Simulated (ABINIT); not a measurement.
# AlP (F-43m): G0W0 with ABINIT, start to end, part 3 of 3

Wanted: ground state, empty states, screening and self-energy for AlP (F-43m).

ABINIT 10.8.3; PBE and many-body steps on it, plane waves. Known limits of the many-body steps: not at the basis limit.

So far. Step 4 (Empty states on the mesh, 6×6×6 mesh, 236 bands): On this mesh the gap is 1.587 eV. Step 5 (Screening, 6×6×6 mesh, 228 bands, screening to 244.9 eV): Local fields lower ε∞ by 13 %.

## Step 6: Self-energy, 6×6×6 mesh, 228 bands, screening to 244.9 eV

The self-energy is evaluated for the states that the input lists, and the levels follow from it, in one-shot runs by the linearised quasiparticle equation.

This step: G0W0 on PBE, plane waves, norm-conserving pseudopotentials.

Input file run.abi:

```
acell 3*1.0 Angstrom
rprim 
  -0.000000000000 2.736483713000 2.736483713000
  2.736483713000 -0.000000000000 2.736483713000
  2.736483713000 2.736483713000 -0.000000000000
ntypat 2
znucl 13 15
natom 2
typat 1 2
xred 
  0.000000000000 0.000000000000 0.000000000000
  0.750000000000 0.750000000000 0.750000000000
pp_dirpath "pseudos"
pseudos "Al.upf, P.upf"
ecut 18
ngkpt 6 6 6
nshiftk 1
shiftk 0 0 0
kptopt 1
chksymbreak 0
istwfk *1
occopt 1
irdwfk 1
optdriver 4
nband 228
gwcalctyp 0
ecutsigx 18
symsigma 1
nkptgw 16
kptgw 
  0.0000000000 0.0000000000 0.0000000000
  0.1666666667 0.0000000000 0.0000000000
  0.3333333333 0.0000000000 0.0000000000
  0.5000000000 0.0000000000 0.0000000000
  0.1666666667 0.1666666667 0.0000000000
  0.3333333333 0.1666666667 0.0000000000
  0.5000000000 0.1666666667 0.0000000000
  -0.3333333333 0.1666666667 0.0000000000
  -0.1666666667 0.1666666667 0.0000000000
  0.3333333333 0.3333333333 0.0000000000
  0.5000000000 0.3333333333 0.0000000000
  -0.3333333333 0.3333333333 0.0000000000
  0.5000000000 0.5000000000 0.0000000000
  0.5000000000 0.3333333333 0.1666666667
  -0.3333333333 0.3333333333 0.1666666667
  -0.3333333333 0.5000000000 0.1666666667
bdgw 
  2 8
  2 8
  2 8
  2 8
  2 8
  2 8
  2 8
  2 8
  2 8
  2 8
  2 8
  2 8
  2 8
  2 8
  2 8
  2 8
ecuteps 9
irdscr 1
ppmodel 1
indata_prefix "in"
outdata_prefix "out"
tmpdata_prefix "tmp"
```

Launch:

```console
$ OMP_NUM_THREADS=1 mpirun -n 4 abinit run.abi > log
```

Numbers of over 12 decimals in the logs are rounded to 6 here.

The program printed:

```text
.Version 10.8.3 of ABINIT. v10.8.2 released Aug 2026.

 Symmetries : space group F-4 3 m (#216); Bravais cF (face-center cubic)
[... echo of the input left out ...]
== DATASET  1 ==================================================================
-   mpi_nproc: 4, omp_nthreads: 1 (-1 if OMP is not activated)

--- !DatasetInfo
iteration_state: {dtset: 1, }
dimensions: {natom: 2, nkpt: 16, mband: 228, nsppol: 1, nspinor: 1, nspden: 1, mpw: 1018, }
cutoff_energies: {ecut:  18.0, pawecutdg:  -1.0, }
electrons: {nelect:   8.00000000E+00, charge:   0.00000000E+00, occopt:   1.00000000E+00, tsmear:   1.00000000E-02, }

 SIGMA: Calculation of the GW corrections

 Based on a program developped by R.W. Godby, V. Olevano, G. Onida, and L. Reining.
 Incorporated in ABINIT by V. Olevano, G.-M. Rignanese, and M. Torrent.
.Using double precision arithmetic ; gwpc =  8

[... cell and pseudopotentials left out ...]
--------------------------------------------------------------------------------

 ==== K-mesh for the wavefunctions ====
 Number of points in the irreducible wedge :    16
[... list of points left out ...]
 Together with 24 symmetry operations and time-reversal symmetry
 yields   216 points in the full Brillouin Zone.

 ==== Q-mesh for screening function ====
 Number of points in the irreducible wedge :    16
[... list of points left out ...]
 Together with 24 symmetry operations and time-reversal symmetry
 yields   216 points in the full Brillouin Zone.

 vcoul_init : cutoff-mode = AUXILIARY_FUNCTION
 q-points for optical limit:   1
     1)      0.000010    0.000020    0.000030
 setmesh: FFT mesh size selected  =    27x   27x   27
          total number of points  =        19683

 Number of electrons calculated from density =    8.0000; Expected =    8.0000
 average of density, n =  0.028926
 r_s =    2.0209
 omega_plasma =   16.4058 [eV]

 === KS Band Gaps ===
  >>>> For spin  1
   Minimum direct gap =   3.2230 [eV], located at k-point      :   0.0000  0.0000  0.0000
   Fundamental gap    =   1.5875 [eV], Top of valence bands at :   0.0000  0.0000  0.0000
                                       Bottom of conduction at :   0.5000  0.5000  0.0000
 SIGMA fundamental parameters:
 PLASMON POLE MODEL  1
 number of plane-waves for SigmaX                  965
 number of plane-waves for SigmaC and W            339
 number of plane-waves for wavefunctions           965
 number of bands                                   228
 number of independent spin polarizations            1
 number of spinorial components                      1
 number of k-points in IBZ                          16
 number of q-points in IBZ                          16
 number of symmetry operations                      24
 number of k-points in BZ                          216
 number of q-points in BZ                          216
 number of frequencies for dSigma/dE                 9
 frequency step for dSigma/dE [eV]                0.25
 number of omega for Sigma on real axis              0
 max omega for Sigma on real axis  [eV]           0.00
 zcut for avoiding poles [eV]                     0.10

 EPSILON^-1 parameters (SCR file):
 dimension of the eps^-1 matrix on file            339
 dimension of the eps^-1 matrix used               339
 number of plane-waves for wavefunctions           965
 number of bands                                   228
 number of q-points in IBZ                          16
 number of frequencies                               2
 number of real frequencies                          1
 number of imag frequencies                          1

 matrix elements of self-energy operator (all in [eV])

 Perturbative Calculation

--- !SelfEnergy_ee
iteration_state: {dtset: 1, }
kpoint     : [   0.000,    0.000,    0.000, ]
spin       : 1
KS_gap     :    3.223
QP_gap     :    4.132
Delta_QP_KS:    0.909
data: !SigmaeeData |
     Band     E0 <VxcDFT>   SigX SigC(E0)      Z dSigC/dE  Sig(E)    E-E0       E
        2   3.774 -11.875 -14.037   1.091   0.764  -0.309 -12.693  -0.818   2.956
        3   3.774 -11.875 -14.037   1.091   0.764  -0.309 -12.693  -0.818   2.956
        4   3.774 -11.875 -14.037   1.091   0.764  -0.309 -12.693  -0.818   2.956
        5   6.997 -10.060  -5.680  -4.264   0.778  -0.285  -9.970   0.090   7.088
        6   8.322  -9.522  -4.977  -4.333   0.775  -0.290  -9.358   0.165   8.487
        7   8.322  -9.522  -4.977  -4.333   0.775  -0.290  -9.358   0.165   8.487
        8   8.322  -9.522  -4.977  -4.333   0.775  -0.290  -9.358   0.165   8.487

--- !SelfEnergy_ee
iteration_state: {dtset: 1, }
kpoint     : [   0.167,    0.000,    0.000, ]
spin       : 1
KS_gap     :    3.823
QP_gap     :    4.768
Delta_QP_KS:    0.945
data: !SigmaeeData |
     Band     E0 <VxcDFT>   SigX SigC(E0)      Z dSigC/dE  Sig(E)    E-E0       E
        2   1.906 -11.085 -13.836   1.642   0.755  -0.325 -11.922  -0.837   1.069
        3   3.533 -11.735 -13.977   1.159   0.763  -0.310 -12.561  -0.826   2.707
        4   3.533 -11.735 -13.977   1.159   0.763  -0.310 -12.561  -0.826   2.707
[...]
--- !SelfEnergy_ee
iteration_state: {dtset: 1, }
kpoint     : [   0.333,    0.000,    0.000, ]
spin       : 1
KS_gap     :    3.630
QP_gap     :    4.595
Delta_QP_KS:    0.965
data: !SigmaeeData |
     Band     E0 <VxcDFT>   SigX SigC(E0)      Z dSigC/dE  Sig(E)    E-E0       E
[...]
--- !SelfEnergy_ee
iteration_state: {dtset: 1, }
kpoint     : [   0.500,    0.000,    0.000, ]
spin       : 1
KS_gap     :    3.542
QP_gap     :    4.515
Delta_QP_KS:    0.974
data: !SigmaeeData |
     Band     E0 <VxcDFT>   SigX SigC(E0)      Z dSigC/dE  Sig(E)    E-E0       E
[...]
--- !SelfEnergy_ee
iteration_state: {dtset: 1, }
kpoint     : [   0.167,    0.167,    0.000, ]
spin       : 1
KS_gap     :    4.324
QP_gap     :    5.279
Delta_QP_KS:    0.955
data: !SigmaeeData |
     Band     E0 <VxcDFT>   SigX SigC(E0)      Z dSigC/dE  Sig(E)    E-E0       E
[...]
--- !SelfEnergy_ee
iteration_state: {dtset: 1, }
kpoint     : [   0.333,    0.167,    0.000, ]
spin       : 1
KS_gap     :    4.557
QP_gap     :    5.510
Delta_QP_KS:    0.952
data: !SigmaeeData |
     Band     E0 <VxcDFT>   SigX SigC(E0)      Z dSigC/dE  Sig(E)    E-E0       E
[...]
--- !SelfEnergy_ee
iteration_state: {dtset: 1, }
kpoint     : [   0.500,    0.167,    0.000, ]
spin       : 1
KS_gap     :    4.500
QP_gap     :    5.474
Delta_QP_KS:    0.974
data: !SigmaeeData |
     Band     E0 <VxcDFT>   SigX SigC(E0)      Z dSigC/dE  Sig(E)    E-E0       E
[...]
--- !SelfEnergy_ee
iteration_state: {dtset: 1, }
kpoint     : [  -0.333,    0.167,    0.000, ]
spin       : 1
KS_gap     :    4.539
QP_gap     :    5.526
Delta_QP_KS:    0.987
data: !SigmaeeData |
     Band     E0 <VxcDFT>   SigX SigC(E0)      Z dSigC/dE  Sig(E)    E-E0       E
[...]
--- !SelfEnergy_ee
iteration_state: {dtset: 1, }
kpoint     : [  -0.167,    0.167,    0.000, ]
spin       : 1
KS_gap     :    4.609
QP_gap     :    5.612
Delta_QP_KS:    1.002
data: !SigmaeeData |
     Band     E0 <VxcDFT>   SigX SigC(E0)      Z dSigC/dE  Sig(E)    E-E0       E
[...]
--- !SelfEnergy_ee
iteration_state: {dtset: 1, }
kpoint     : [   0.333,    0.333,    0.000, ]
spin       : 1
KS_gap     :    3.939
QP_gap     :    4.869
Delta_QP_KS:    0.930
data: !SigmaeeData |
     Band     E0 <VxcDFT>   SigX SigC(E0)      Z dSigC/dE  Sig(E)    E-E0       E
[...]
--- !SelfEnergy_ee
iteration_state: {dtset: 1, }
kpoint     : [   0.500,    0.333,    0.000, ]
spin       : 1
KS_gap     :    4.116
QP_gap     :    5.059
Delta_QP_KS:    0.944
data: !SigmaeeData |
     Band     E0 <VxcDFT>   SigX SigC(E0)      Z dSigC/dE  Sig(E)    E-E0       E
[...]
--- !SelfEnergy_ee
iteration_state: {dtset: 1, }
kpoint     : [  -0.333,    0.333,    0.000, ]
spin       : 1
KS_gap     :    4.289
QP_gap     :    5.252
Delta_QP_KS:    0.963
data: !SigmaeeData |
     Band     E0 <VxcDFT>   SigX SigC(E0)      Z dSigC/dE  Sig(E)    E-E0       E
[...]
--- !SelfEnergy_ee
iteration_state: {dtset: 1, }
kpoint     : [   0.500,    0.500,    0.000, ]
spin       : 1
KS_gap     :    3.678
QP_gap     :    4.594
Delta_QP_KS:    0.916
data: !SigmaeeData |
     Band     E0 <VxcDFT>   SigX SigC(E0)      Z dSigC/dE  Sig(E)    E-E0       E
[...]
--- !SelfEnergy_ee
iteration_state: {dtset: 1, }
kpoint     : [   0.500,    0.333,    0.167, ]
spin       : 1
KS_gap     :    5.429
QP_gap     :    6.354
Delta_QP_KS:    0.925
data: !SigmaeeData |
     Band     E0 <VxcDFT>   SigX SigC(E0)      Z dSigC/dE  Sig(E)    E-E0       E
[...]
--- !SelfEnergy_ee
iteration_state: {dtset: 1, }
kpoint     : [  -0.333,    0.333,    0.167, ]
spin       : 1
KS_gap     :    6.012
QP_gap     :    6.958
Delta_QP_KS:    0.946
data: !SigmaeeData |
     Band     E0 <VxcDFT>   SigX SigC(E0)      Z dSigC/dE  Sig(E)    E-E0       E
[...]
--- !SelfEnergy_ee
iteration_state: {dtset: 1, }
kpoint     : [  -0.333,    0.500,    0.167, ]
spin       : 1
KS_gap     :    5.962
QP_gap     :    6.882
Delta_QP_KS:    0.919
data: !SigmaeeData |
     Band     E0 <VxcDFT>   SigX SigC(E0)      Z dSigC/dE  Sig(E)    E-E0       E
[...]
4   1.127 -10.335 -13.429   1.909   0.752  -0.329 -11.226  -0.891   0.236
        5   7.090  -9.050  -5.004  -4.010   0.783  -0.277  -9.022   0.028   7.118
        6   8.076  -9.594  -5.149  -4.248   0.778  -0.285  -9.441   0.152   8.229
        7  11.390  -9.461  -3.980  -5.344   0.751  -0.331  -9.359   0.103  11.492
        8  11.739 -10.182  -4.634  -5.302   0.752  -0.329  -9.996   0.186  11.925

 New Fermi energy :        1.529569E-01 Ha ,    4.162168E+00 eV

 === QP Band Gaps ===
  >>>> For spin  1
   Minimum direct gap =   4.1317 [eV], located at k-point      :   0.0000  0.0000  0.0000
   Fundamental gap    =   2.4124 [eV], Top of valence bands at :   0.0000  0.0000  0.0000
                                       Bottom of conduction at :   0.5000  0.5000  0.0000

== END DATASET(S) ==============================================================
================================================================================

 -outvars: echo values of variables after computation  --------
           etotal      0.0000000000E+00
            nband         228
             nkpt          16
          spgroup         216
 [... the other variables as echoed above ...]

 Calculation completed.
```

Elapsed: 45 min, on 4 MPI ranks of Arm Neoverse V1, shared host; peak memory 1.6 GiB; 3 h of CPU time.

Numbers from this step:

* G0W0 gap on the mesh: 2.412 eV
* starting gap on the mesh: 1.587 eV
* k of the valence top: 0, 0, 0
* k of the conduction bottom: 0.5, 0.5, 0
* Z at the valence top: 0.764
* Z at the conduction bottom: 0.793
* least direct G0W0 gap on the computed points: 4.132 eV

The gap on the mesh goes from 1.59 eV to 2.41 eV, a correction of +0.82 eV.

Limits: finite bands, cutoff and mesh. v1 is the top filled band, c1 the lowest empty one. The levels before and after the correction (eV, zero at the valence-band top of each column):

```tsv
	conduction bottom	valence top
Kohn-Sham	1.59	0.00
G0W0	2.41	0.00
```

```tsv
	level	energy (eV)
Kohn-Sham	Γ v3-v1	0.000
Kohn-Sham	Γ c1	3.223
Kohn-Sham	Γ c2-c4	4.548
Kohn-Sham	(0.5 0.5 0) v3	-5.285
Kohn-Sham	(0.5 0.5 0) v2-v1	-2.091
Kohn-Sham	(0.5 0.5 0) c1	1.587
Kohn-Sham	(0.5 0.5 0) c2	2.472
Kohn-Sham	(0.5 0.5 0) c3-c4	10.992
G0W0	Γ v3-v1	0.000
G0W0	Γ c1	4.132
G0W0	Γ c2-c4	5.531
G0W0	(0.5 0.5 0) v3	-5.370
G0W0	(0.5 0.5 0) v2-v1	-2.182
G0W0	(0.5 0.5 0) c1	2.412
G0W0	(0.5 0.5 0) c2	3.412
G0W0	(0.5 0.5 0) c3-c4	11.736
```

## Step 7: Where the time went

Times are wall times on 4 MPI ranks of Arm Neoverse V1, shared host, good to a factor of about two.

```tsv
step	time	share	memory (GiB)
ground state	3.5 s	0 %	0.24
bands along the symmetry lines	4.5 s	0 %	0.23
empty states on the mesh	7.9 s	0 %	0.45
screening	2.6 min	5 %	1.3
self-energy	45 min	94 %	1.6
```

## Step 8: Summary of results

| Property | Result |
| --- | --- |
| PBE gap | 1.59 eV, indirect |
| G0W0 gap on the mesh | 2.41 eV |
| GW settings | 6×6×6 mesh, 228 bands, screening to 244.9 eV, Godby-Needs plasmon pole |
| known limits | not at the basis limit |

In words: G0W0 moves the gap on the mesh from 1.59 eV to 2.41 eV (+0.82 eV), with Z of 0.76 and 0.79 at the edges. Local fields lower the RPA ε∞ on this mesh from 9.59 to 8.33. The dearest step here is «self-energy». Bands and cutoff are finite, so the gap is not at the basis limit. The miss can reach some tenths of an eV and take either sign; the mesh is an error of its own.

[Paths, hosts, dates, memory and timing lines, banners, echoed tables and standing remarks are left out of the program output.]

[Logs are printed without paths, hosts, clocks, repeated set-up lines and the standing remarks that a program may print on its own settings, such as how far it seeks lower states.]

[Runs of the session that timed out or met a known fault of the program may be left out.]

[Hosts, paths, dates, database ids (printed as entryN), source tags and the programs' standing remarks are cut or masked in the printed files.]

[G0W0 gaps are taken among the corrected bands and points alone; a level outside them can change the order at an edge.]

[Where the unnamed code stands beside ABINIT at settings called matched, ABINIT's density can come from a denser mesh and the files from another edition; pairs whose starting gaps differed by over 0.03 eV were left out, so agreement reads better than it is.]
